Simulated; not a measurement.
# S_i (4-fold void) in MgS (F-43m), charge −2, part 2 of 2

One charge state (−2) of a self-interstitial in MgS (F-43m), run in a cell of 54 host atoms with 1 S put in.

Plane-wave PAW DFT, r2SCAN; relaxation and single points of a defect supercell at fixed charge in a uniform background.

So far: Set-up; Relaxing the atoms, r2SCAN.

### 3. Single point on the relaxed structure

Level of this step: plane-wave PAW DFT, r2SCAN; single point of a charged defect supercell on the structure relaxed with r2SCAN; PAW set soft_1.

Defect states can disperse in a cell of this size, so the energy is taken again at a 2×2×2 shifted mesh, on the relaxed structure. This run also reports how far each state near the gap is spread.

The sampling is now a 2×2×2 shifted mesh.

Contents of qm2.point/input.yaml:

```yaml
crystal:
  checkpoint: "../qm2.relax.run"
  host: checkpoint
total_charge: -2
basis:
  ecutwfc: 500
  xc_grid: 2
hamiltonian:
  xc: r2scan
  pseudopotentials: { kind: paw, paw: { folder: soft_1 } }
kpoints:
  mp_grid: { grid: [2, 2, 2], shift: [0.5, 0.5, 0.5] }
scf:
  occupations: { method: fermi_dirac, width: 0.01 }
  max_iter: 80
output:
  forces: true
  eigenvalues: true
  charged_corrections:
    epsilon: 4.14
    static_epsilon: 6.73
    defect_position: [0.25, 0.25, 0.916667]
  eigenstates: { localisation: true }
  populations: true
checkpoint:
  read: "../qm2.relax.run"
  write: "../qm2.point.run"
  compress: false
  write_wavefunctions: false
  write_every: 100000
```

Command:

```
$ dft run input.yaml --threads 4 --pin off --max-ram 15073MiB --backend cpu --events-out ev --progress --plain --runs-dir out
```

Numbers of over 12 decimals in the logs are rounded to 6 here.

Log:

```text
[...]
crystal.checkpoint: the structure is that of <dir>, a `relax` run, at its step 5: its result, under r2scan at a charge of -2 e; 55 atoms read, 0 with a starting moment; crystal.structure_sha256 for this input is
[...]
Crystal: 55 atoms, lattice volume = 1226.153 Å³
Basis set: ecut = 500 eV, 30923 PW (Γ), exchange–correlation on 180×180×180 points (8 copies of the dense FFT grid, shifted against one another)
Bands: 275, of which v1, the nominal top of the filled ones, is band 220 counted from 1 (219 counted from 0)
Symmetry: 1 space group operations
[...]
k-points: 4 of 8 (time reversal used)
[...]
SCF iter   6: F=-77451.389287 eV  HF=-77451.389287 eV  |F-HF|=4.21e-9  |Δ(HF+E_count)|=   2.72e-8  Δρ=1.09e-6  dr2=1.40e-8  dr2_τ=8.38e-10  ethr=2.27e-11  ⟨swp⟩=17.2  Hψ=7294  notcnv=0
SCF 1 converged in 6 iterations: F = -77451.389287 eV  dr2 = 1.40e-8
[...]
SCF converged after 6 iterations
Free energy (F): -77451.389287 eV
[...]
Internal energy: -77451.389287 eV  (E = F + TS)
E sigma→0 (E₀):  -77451.389287 eV
Fermi energy:    6.071223 eV
[...]
--- Forces (eV/Å), atoms counted from 1 ---
  atom   1  Mg     0.00521609     0.00403172     0.01776808
  atom   2  S     -0.01832273    -0.01776289    -0.03515560
  [... 4 atoms left out ...]
  atom   7  Mg    -0.01755585     0.00906177     0.00676289
  atom   8  S      0.02603422     0.01020324     0.00970152
  [... 3 atoms left out ...]
  atom  12  S     -0.01723654    -0.03637089    -0.01755763
  [... 6 atoms left out ...]
  atom  19  Mg     0.00842692    -0.01629138     0.00888092
  atom  20  S      0.00861659     0.02879661     0.01164732
  [... 3 atoms left out ...]
  atom  24  S     -0.03812581    -0.01864800    -0.01925485
  atom  25  Mg    -0.00691436    -0.00651744    -0.00911430
  [... 3 atoms left out ...]
  atom  29  Mg     0.01075377     0.00671414    -0.01558506
  atom  30  S      0.01288942     0.01036624     0.02913259
  [... 24 atoms left out ...]
  atom  55  S      0.01078772     0.01089852     0.00999570
  max |Σ_I F_I| component: 9.94e-3 eV/Å
--- Charged-cell corrections in eV (Makov–Payne, q = -2.000 e, ε = 4.140 of the electrons, 6.730 with the ions) ---
[...]
E_corr1          = +1.877181  (monopole, q²α_M/2εL)
  F Makov-Payne    = n/a  (the rows are of the electrons' constant alone; dft place-levels tells what screens the charge)
[...]
--- Band table (eV) ---
[...]
[... further k-points left out ...]
--- Löwdin populations: 55 sites ---
  site symbol       q [e]
     0     Mg      8.5697
     1      S      7.3338
  [... 4 atoms left out ...]
     6     Mg      8.5531
     7      S      7.3342
  [... 3 atoms left out ...]
    11      S      7.3337
  [... 6 atoms left out ...]
    18     Mg      8.5531
    19      S      7.3341
  [... 3 atoms left out ...]
    23      S      7.3337
    24     Mg      8.5531
  [... 3 atoms left out ...]
    28     Mg      8.5530
    29      S      7.3342
  [... 24 atoms left out ...]
    54      S      7.3860
  spilling = 0.007739 (of n_electrons = 440.000000)
```

It took 3 min on 4 threads of Arm Neoverse V1, shared host; peak memory 7.3 GiB; 11 min of CPU time.

Reading the cycles: dr2 is the Hartree energy of the density residual (eV), the measure of convergence; HF is the Harris–Foulkes estimate of the energy, which meets the free energy F at convergence.

Under r2SCAN at a 2×2×2 shifted mesh the largest force component on this structure is 0.04 eV/Å.

States next to the filling edge at the first k-point, on the run's own zero (eigenstates.tsv). The participation number counts the atoms that a state is spread over, of 55; bands count from 0.

```tsv
spin	band	energy (eV)	occupation	participation	largest share on	share
both	214	3.064	2.00	8.2	S2	0.20
both	215	3.142	2.00	13.5	S24	0.18
both	216	3.142	2.00	13.4	S2	0.16
both	217	4.641	2.00	4.6	S55	0.44
both	218	4.735	2.00	4.7	S55	0.42
both	219	4.736	2.00	4.7	S55	0.42
both	220	7.343	0.00	50.6	Mg27	0.02
both	221	7.810	0.00	43.4	Mg51	0.04
both	222	7.863	0.00	47.6	Mg5	0.04
both	223	7.863	0.00	47.6	Mg5	0.04
both	224	8.237	0.00	46.1	Mg53	0.03
```

Under r2SCAN at the first k-point of a 2×2×2 shifted mesh, the highest filled state is spread over 5 of 55 atoms, and the lowest empty one, 2.61 eV above it, is spread over 51 of 55 atoms.

Löwdin populations of the atoms near the centre, and their excess over far atoms of the same element, which can also hold differences between inequivalent host sites (the log counts sites from 0):

```tsv
atom	distance from the centre (Å)	electrons	excess
S55	0.02	7.386	0.056
Mg25	2.31	8.553	-0.018
Mg29	2.33	8.553	-0.018
Mg19	2.33	8.553	-0.018
Mg7	2.34	8.553	-0.018
S30	3.11	7.334	0.004
S20	3.11	7.334	0.004
S24	3.12	7.334	0.003
```

From the caveats of place-levels on the r2SCAN run of this state at a 2×2×2 shifted mesh, each cut to its opening words:

- charge −2: it parts from the run at its places by a charge that spreads by about 1.7 Å along one vector (1.7 Å or more is wide), by its potential at epsilon 4.14, taken [...]

### 4. What came out

| Item | Value |
| --- | --- |
| charge | −2 |
| total moment | none, the run has no spin polarisation |
| energy gained in the first finished relaxation of this state as set up | 3.11 eV, from the start as set up |
| largest displacement from the places given at the start | 0.29 Å |
| neighbours of S55 | Mg 2.33, Mg 2.33, Mg 2.33, Mg 2.33, S 3.11, S 3.11, S 3.11, S 3.12, S 3.12, S 3.12 Å |
| highest filled state at the first k-point | spread over 5 of 55 atoms |
| lowest empty state at the first k-point | 2.61 eV above it, spread over 51 of 55 atoms |

At charge −2 the cell relaxes by 3.11 eV from its start (a figure that depends in part on that start) in its first finished relaxation; after the last one (r2SCAN) atoms stand up to 0.29 Å from the places given at the start; at the first k-point the highest filled state is spread over 5 of 55 atoms and the lowest empty one lies 2.61 eV above it. place-levels (r2SCAN) holds charge −2 at 0 μB, and puts (−1/−2) at 2.98 eV (no change of the lowest state) above the valence top, with a gap of 4.14 eV. The energy fell by 3.108 eV from the randomly displaced start; against the sites as typed, S2 ends farthest off, by 0.29 Å, once the mean shift is taken out. Against a neutral run at the same places, place-levels reads the difference in charge as wide (1.72 Å where it is widest against the cell, wide from 1.70 Å); the carrier so read can be that of either run. Keep in mind: r2SCAN makes the gap too small and tends to spread out bound carriers.

[Logs are printed without paths, hosts, clocks, repeated set-up lines and the standing remarks that a program may print on its own settings, such as how far it seeks lower states.]

[Hosts, paths, dates, database ids (printed as entryN), source tags and the programs' standing remarks are cut or masked in the printed files.]

[A defect's name tells the site on which it was built; relaxed atoms can leave that site.]

[For some hosts the program warned that the k-mesh of the response run may be too coarse for force constants and the static dielectric constant; such warnings are not shown here.]
